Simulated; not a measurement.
## PbO2, mode at q = (0, -0.5, -0.5) of 229.0i cm⁻¹, pattern of space group no. 137: energy from the parent against largest atomic shift, fitted and tested on a withheld row

The database entry behind the starting cell lists a pressure of 16.0 GPa, so it need not match the best structure at ambient conditions.

System: PbO2, mode at q = (0, -0.5, -0.5) of 229.0i cm⁻¹, pattern of space group no. 137, 2 Pb and 4 O in the cell. Cell as run: a = 3.768, b = 3.768, c = 5.329 Å, angles 90.0, 90.0, 90.0°, 6 atoms. From the study “PbO2 (PbO2, Fm-3m): following an unstable mode”.

Method: DFT PBEsol, scalar-relativistic, plane waves, PAW; PAW set soft_1. Settings shared by all rows: cutoff 420 eV, Methfessel-Paxton occupations, smearing width 0.2 eV. Each path keeps the symmetry of its pattern, so a lower phase may lie along a pattern not tried. Spin-orbit coupling is left out, which can matter for the heavy elements here.

Computed values, one withheld:

```tsv
largest atomic shift (Å)	energy from the parent (meV/atom)
0	0.00
0.04	-1.62
0.08	?
0.14	-16.15
0.22	-28.16
0.32	-24.68
0.45	32.89
```

**Question.** Fit the rows given and predict the energy from the parent at largest atomic shift = 0.08 Å.

**Law.** Measured from the parent, where it is zero, the energy is expanded in even powers of the amplitude, as for a mode whose two signs are alike. In symbols, E = c2 u² + c4 u⁴ + c6 u⁶, with energy from the parent in meV/atom.

**Fit.** Least squares on 5 rows gives c2 = -973.75, c4 = 8747.66 and c6 = -15491.7.

```tsv
largest atomic shift (Å)	computed	fit	computed − fit
0.04	-1.62	-1.536	-0.084
0.14	-16.15	-15.842	-0.308
0.22	-28.16	-28.394	0.234
0.32	-24.68	-24.620	-0.060
0.45	32.89	32.885	0.005
```

The quadratic term is negative, so the parent is unstable along this mode; the fit's minimum lies at u = 0.261 Å, 30.6 meV/atom down.

**Prediction.** At largest atomic shift = 0.08 Å the law predicts -5.878 meV/atom. The computed value is -6.13 meV/atom, 0.252 below the prediction. The row lies between fitted rows, so this is an interpolation. The miss is 1.4 times the rms residual of the fit, 0.179.

Measured cost of this study's runs, whether or not they are used above (PBEsol, PbO2, cutoff 420 eV), all on 4 threads of Arm Neoverse V1, shared host:

| run | atoms | k-mesh | q-mesh | runs | wall time |
| --- | --- | --- | --- | --- | --- |
| SCF | 3 | 6×6×6 | – | 1 | 0.43 s |
| cell relaxation | 3 | 6×6×6 | – | 1 | 2 s |
| cell relaxation | 3 | 14×14×14 | – | 1 | 3.7 s |
| cell relaxation | 3 | 16×16×16 | – | 1 | 5.2 s |
| DFPT phonons | 3 | 16×16×16 | – | 1 | 20 s |
| DFPT phonons | 3 | 16×16×16 | 4×4×4 | 3 | 11 to 13 min each |
| SCF | 3 | 16×16×16 | – | 2 | 1.7 to 1.8 s each |
| SCF | 6 | 10×10×8 | – | 7 | 4.2 to 4.6 s each |

[Logs are printed without paths, hosts, clocks, repeated set-up lines and the standing remarks that a program may print on its own settings, such as how far it seeks lower states.]

[Hosts, paths, dates, database ids (printed as entryN), source tags and the programs' standing remarks are cut or masked in the printed files.]
